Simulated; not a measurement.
# Os (P6_3/mmc, 2 atoms in the cell): from the cell to its phonons, part 2 of 2

Task: relax Os (P6_3/mmc, 2 atoms in the cell), then find its harmonic phonons.

DFT PBEsol, scalar-relativistic, plane waves, PAW.

So far: The structure; Bringing the structure to rest. The relaxed cell has a = 2.729, c = 4.309 Å (conventional setting).

## Step 3: Relaxing to small forces for the phonons

Phonons need a cell at rest on their own settings, so the relaxation is repeated with tight tolerances on forces and stress on the k mesh and occupations of the first response run.

Contents of input.yaml:

```yaml
crystal:
  lattice:
    - [2.7287290201, 0.0, 0.0]
    - [-1.36436451, 2.3631486514, 0.0]
    - [0.0, 0.0, 4.3086454011]
  atoms:
    - { symbol: Os, position: [0.3333333333, 0.6666666667, 0.25] }
    - { symbol: Os, position: [0.6666666667, 0.3333333333, 0.75] }
kpoints:
  mp_grid: { grid: [21, 21, 12] }
hamiltonian:
  xc: pbesol
scf:
  occupations: { method: methfessel_paxton, width: 0.2 }
output:
  forces: true
  stress: true
  eigenvalues: true
relax:
  adjacent_minimum: "off"
  f_tol: 0.001
  max_steps: 60
  cell: { stress_tol: 0.01 }
```

Command:

```console
$ dft run input.yaml --threads 4 --pin off --max-ram 14336MiB --backend cpu --events-out ev --progress --plain --runs-dir out
```

Numbers of over 12 decimals in the logs are rounded to 6 here.

The program printed:

```text
[...]
Crystal: 2 atoms, lattice volume = 27.784 Å³
Basis set: ecut = 420 eV, 537 PW (Γ), exchange–correlation on 40×40×60 points (8 copies of the dense FFT grid, shifted against one another)
Bands: 20, of which v1, the nominal top of the filled ones, is band 16 counted from 1 (15 counted from 0)
Symmetry: 24 space group operations
[...]
k-points: 336 of 5292
[...]
k-point 335: bands = [... 12 lower, 22.5844, 22.5844, 24.6712, 24.6712, 27.7073, 27.7073, 34.4596, 34.4596]
--- Relaxed structure (3 steps of the walk, 2 accepted, 1 SCFs on fresh bases) ---
[...]
cell:  # Å, volume = 27.7826 Å³
    - [2.728681, -2.8867048832721555e-11, 0]
    - [-1.364341, 2.363107, 0]
    - [0, 0, 4.308609]
  atoms:
    - { symbol: Os, position: [0.333333, 0.666667, 0.25] }
    - { symbol: Os, position: [0.666667, 0.333333, 0.75] }
[key lines of the parts left out:]
SCF converged after 4 iterations
Free energy (F): -22502.118506 eV
Fermi energy:    26.076129 eV
P = ⅓ Tr σ = 0.0001 GPa (0.001 kbar)
```

The job ended after 6.6 s (4 threads of Arm Neoverse V2, shared host; peak memory 0.45 GiB).

Little changed from the start: no atom moved by 0.005 Å and no cell edge by 0.1 %.

Numbers from this step:

* pressure: 1.15e-4 GPa

The forces vanish by symmetry and the pressure is 0.000 GPa, within the tolerances set. The cell now holds 13.89 Å³/atom.

## Step 4: Linear response at the zone centre

The zone centre is the only wavevector solved here; it holds the modes that light can see, as far as symmetry allows. No field response is asked, since the mesh shows no gap.

input.yaml, the sections that differ from step 3:

```yaml
crystal:
  lattice:
    - [2.7286813256, 0.0, 0.0]
    - [-1.3643406628, 2.3631073468, 0.0]
    - [0.0, 0.0, 4.3086094258]
  atoms:
    - { symbol: Os, position: [0.3333333333, 0.6666666667, 0.25] }
    - { symbol: Os, position: [0.6666666667, 0.3333333333, 0.75] }
output:
  eigenvalues: true
phonons:
  method: dfpt
# kpoints, hamiltonian, scf: as in step 3
# relax: removed
```

The program printed:

```text
zone centre: on kpoints.mp_grid the ground state, and the responses unless they are solved on pairs of k-points, stand on 847 of the mesh's 5292 k-points, reduced under 4 symmetry operations, with k and −k counted as one. Each operation leaves every solved displacement unchanged or reverses it
[...]
Crystal: 2 atoms, lattice volume = 27.783 Å³
Basis set: ecut = 420 eV, 537 PW (Γ), exchange–correlation on 40×40×60 points (8 copies of the dense FFT grid, shifted against one another)
Bands: 20, of which v1, the nominal top of the filled ones, is band 16 counted from 1 (15 counted from 0)
Symmetry: 24 space group operations
k-points: 847 of 5292 (irreducible under 4 space group operations, time reversal used)
[...]
SCF iter   1: F=—  HF=-22502.120032 eV  |F-HF|=—  |Δ(HF+E_count)|=         —  Δρ=1.09e-2  dr2=1.57e-2  ethr=1.77e-3  ⟨swp⟩=5.0  Hψ=152022  notcnv=0  defer=61
automatic band count: the SCF goes on with 24 bands, as 20 were too few: they end inside the smearing window of the response
[...]
SCF iter   2: F=—  HF=-22502.118963 eV  |F-HF|=—  |Δ(HF+E_count)|=   1.07e-3  S|Δr|=    0.00e0  Δρ=6.25e-3  dr2=5.17e-3  ethr=4.90e-5  ⟨swp⟩=1.0  Hψ=27104  notcnv=0  defer=64
[...]
SCF iter   7: F=-22502.118506 eV  HF=-22502.118506 eV  |F-HF|=3.64e-12  |Δ(HF+E_count)|=  4.00e-11  S|Δr|=    0.00e0  Δρ=1.22e-7  dr2=8.94e-13  ethr=1.00e-12  ⟨swp⟩=8.2  Hψ=89424  notcnv=0
SCF 1 converged in 7 iterations: F = -22502.118506 eV  dr2 = 8.94e-13
[...]
DFPT response loops at Γ: preconditioner auto → Kerker (q_TF=auto, 2.793 Å⁻¹) (partly filled bands, converged f_vac=0.000); β = 1.00, the filter's whole step (`scf.mixing.beta` (0.50) is not read by the response loops under this deck's `scf.mixing.preconditioner`; to damp them name `kerker` or `kerker_dos`, under which they read `scf.mixing.beta`, and type it under 1.00, their step now; both keys bind the ground state too); Broyden in place of MSR1
SCF converged after 7 iterations
[...]
Free energy (F): -22502.118506 eV
[...]
Internal energy: -22502.117046 eV  (E = F + TS)
E sigma→0 (E₀):  -22502.118141 eV
Entropy (-TS):   -0.001460 eV (-0.730 meV/atom)
Fermi energy:    26.076129 eV
[...]
--- Band table (eV; the first three rows and the last of 847) ---
  k-point 0: bands = [... 12 lower, 23.2254, 23.8143, 23.8143, 24.4742, 24.4742, 26.0649, 27.7752, 27.7752, ... 4 higher]
  k-point 1: bands = [... 12 lower, 23.1731, 23.7547, 23.7547, 24.6130, 24.6130, 25.7690, 27.7897, 27.7897, ... 4 higher]
  k-point 2: bands = [... 12 lower, 23.0264, 23.5942, 23.5942, 24.9668, 24.9668, 25.0310, 27.8091, 27.8091, ... 4 higher]
  k-point 846: bands = [... 12 lower, 22.4611, 22.4611, 24.2953, 24.2953, 28.4422, 28.4422, 30.3839, 30.3839, ... 4 higher]
--- Phonons (Γ-DFPT): 2 representative perturbations + reference, on 847 of 5292 k-points (Σ response iterations 6) ---
  k mesh reduced under 4 symmetry operations, with k and −k counted as one. Each operation leaves every solved displacement unchanged or reverses it
  ASR residual: 1.188e-4 → 0.000e0 eV/Å²; symmetrization residual: 6.501e-13 eV/Å²
  ASR residual per site (eV/Å²): 1.19e-4 1.19e-4
  Γ frequencies (cm⁻¹): 0.00 0.00 0.00 166.19 166.19 223.43
  non-analytic LO–TO correction: not included (Born effective charges unavailable; polar crystals: no LO–TO splitting at Γ)
```

It took 28 s on 4 threads; peak memory 1.5 GiB; 1.7 min of CPU time.

In the SCF lines HF is the Harris–Foulkes energy and dr2 the Hartree energy of the density residual, in eV; the loop may stop once dr2 is under the threshold and the program's other checks hold. Hψ counts applications of the Hamiltonian.

This step gave:

```
sum-rule residual before enforcement                    : 1.19e-4 eV/Å²
point group                                             : 6/mmm
highest optical mode at the zone centre (no LO-TO term) : 223.4 cm⁻¹
lowest optical zone-centre mode                         : 166.2 cm⁻¹
```

Patterns of degenerate modes are one choice out of their space. Modes at Γ:

```tsv
mode	frequency (cm⁻¹)	symmetry
1	0.0	acoustic
2	0.0	acoustic
3	0.0	acoustic
4	166.2	E2g
5	166.2	E2g
6	223.4	B1g
```

Displacements in mode 4 (166.2 cm⁻¹), the largest set to 1:
```
Os1 -0.28  1.00  0.00
Os2  0.28 -1.00  0.00
```

Displacements in mode 6 (223.4 cm⁻¹), the largest set to 1:
```
Os1  0.00  0.00  1.00
Os2  0.00  0.00 -1.00
```

Before it was imposed, the acoustic sum rule was missed by 1.2e-4 eV/Å². Small misses are needed for a sound result but don't prove that mesh and cutoff are converged. The lowest optical mode is real, 166 cm⁻¹.

## Step 5: Results

```
space group after relaxation (within 0.01 Å)            : P6_3/mmc
volume per atom                                         : 13.9 Å³
electronic character                                    : no gap on this mesh
highest optical mode at the zone centre (no LO-TO term) : 223 cm⁻¹
lowest optical zone-centre mode                         : 166 cm⁻¹
imaginary modes at Γ (the only wavevector solved)       : none
```

The structure is stable against zone-centre distortions, since no mode there is imaginary; other wavevectors were not solved, so zone-boundary instabilities are untested. The optical modes at Γ span 166 to 223 cm⁻¹. No dispersion was computed. With no gap, or one that is small against the smearing, the frequencies hang on the k mesh and the smearing, most of all near Kohn anomalies. Spin-orbit coupling is left out, which can matter for the heavy elements here. These are harmonic frequencies at zero temperature: anharmonic shifts, linewidths and thermal expansion are left out.

[Logs are printed without paths, hosts, clocks, repeated set-up lines and the standing remarks that a program may print on its own settings, such as how far it seeks lower states.]

[Hosts, paths, dates, database ids (printed as entryN), source tags and the programs' standing remarks are cut or masked in the printed files.]
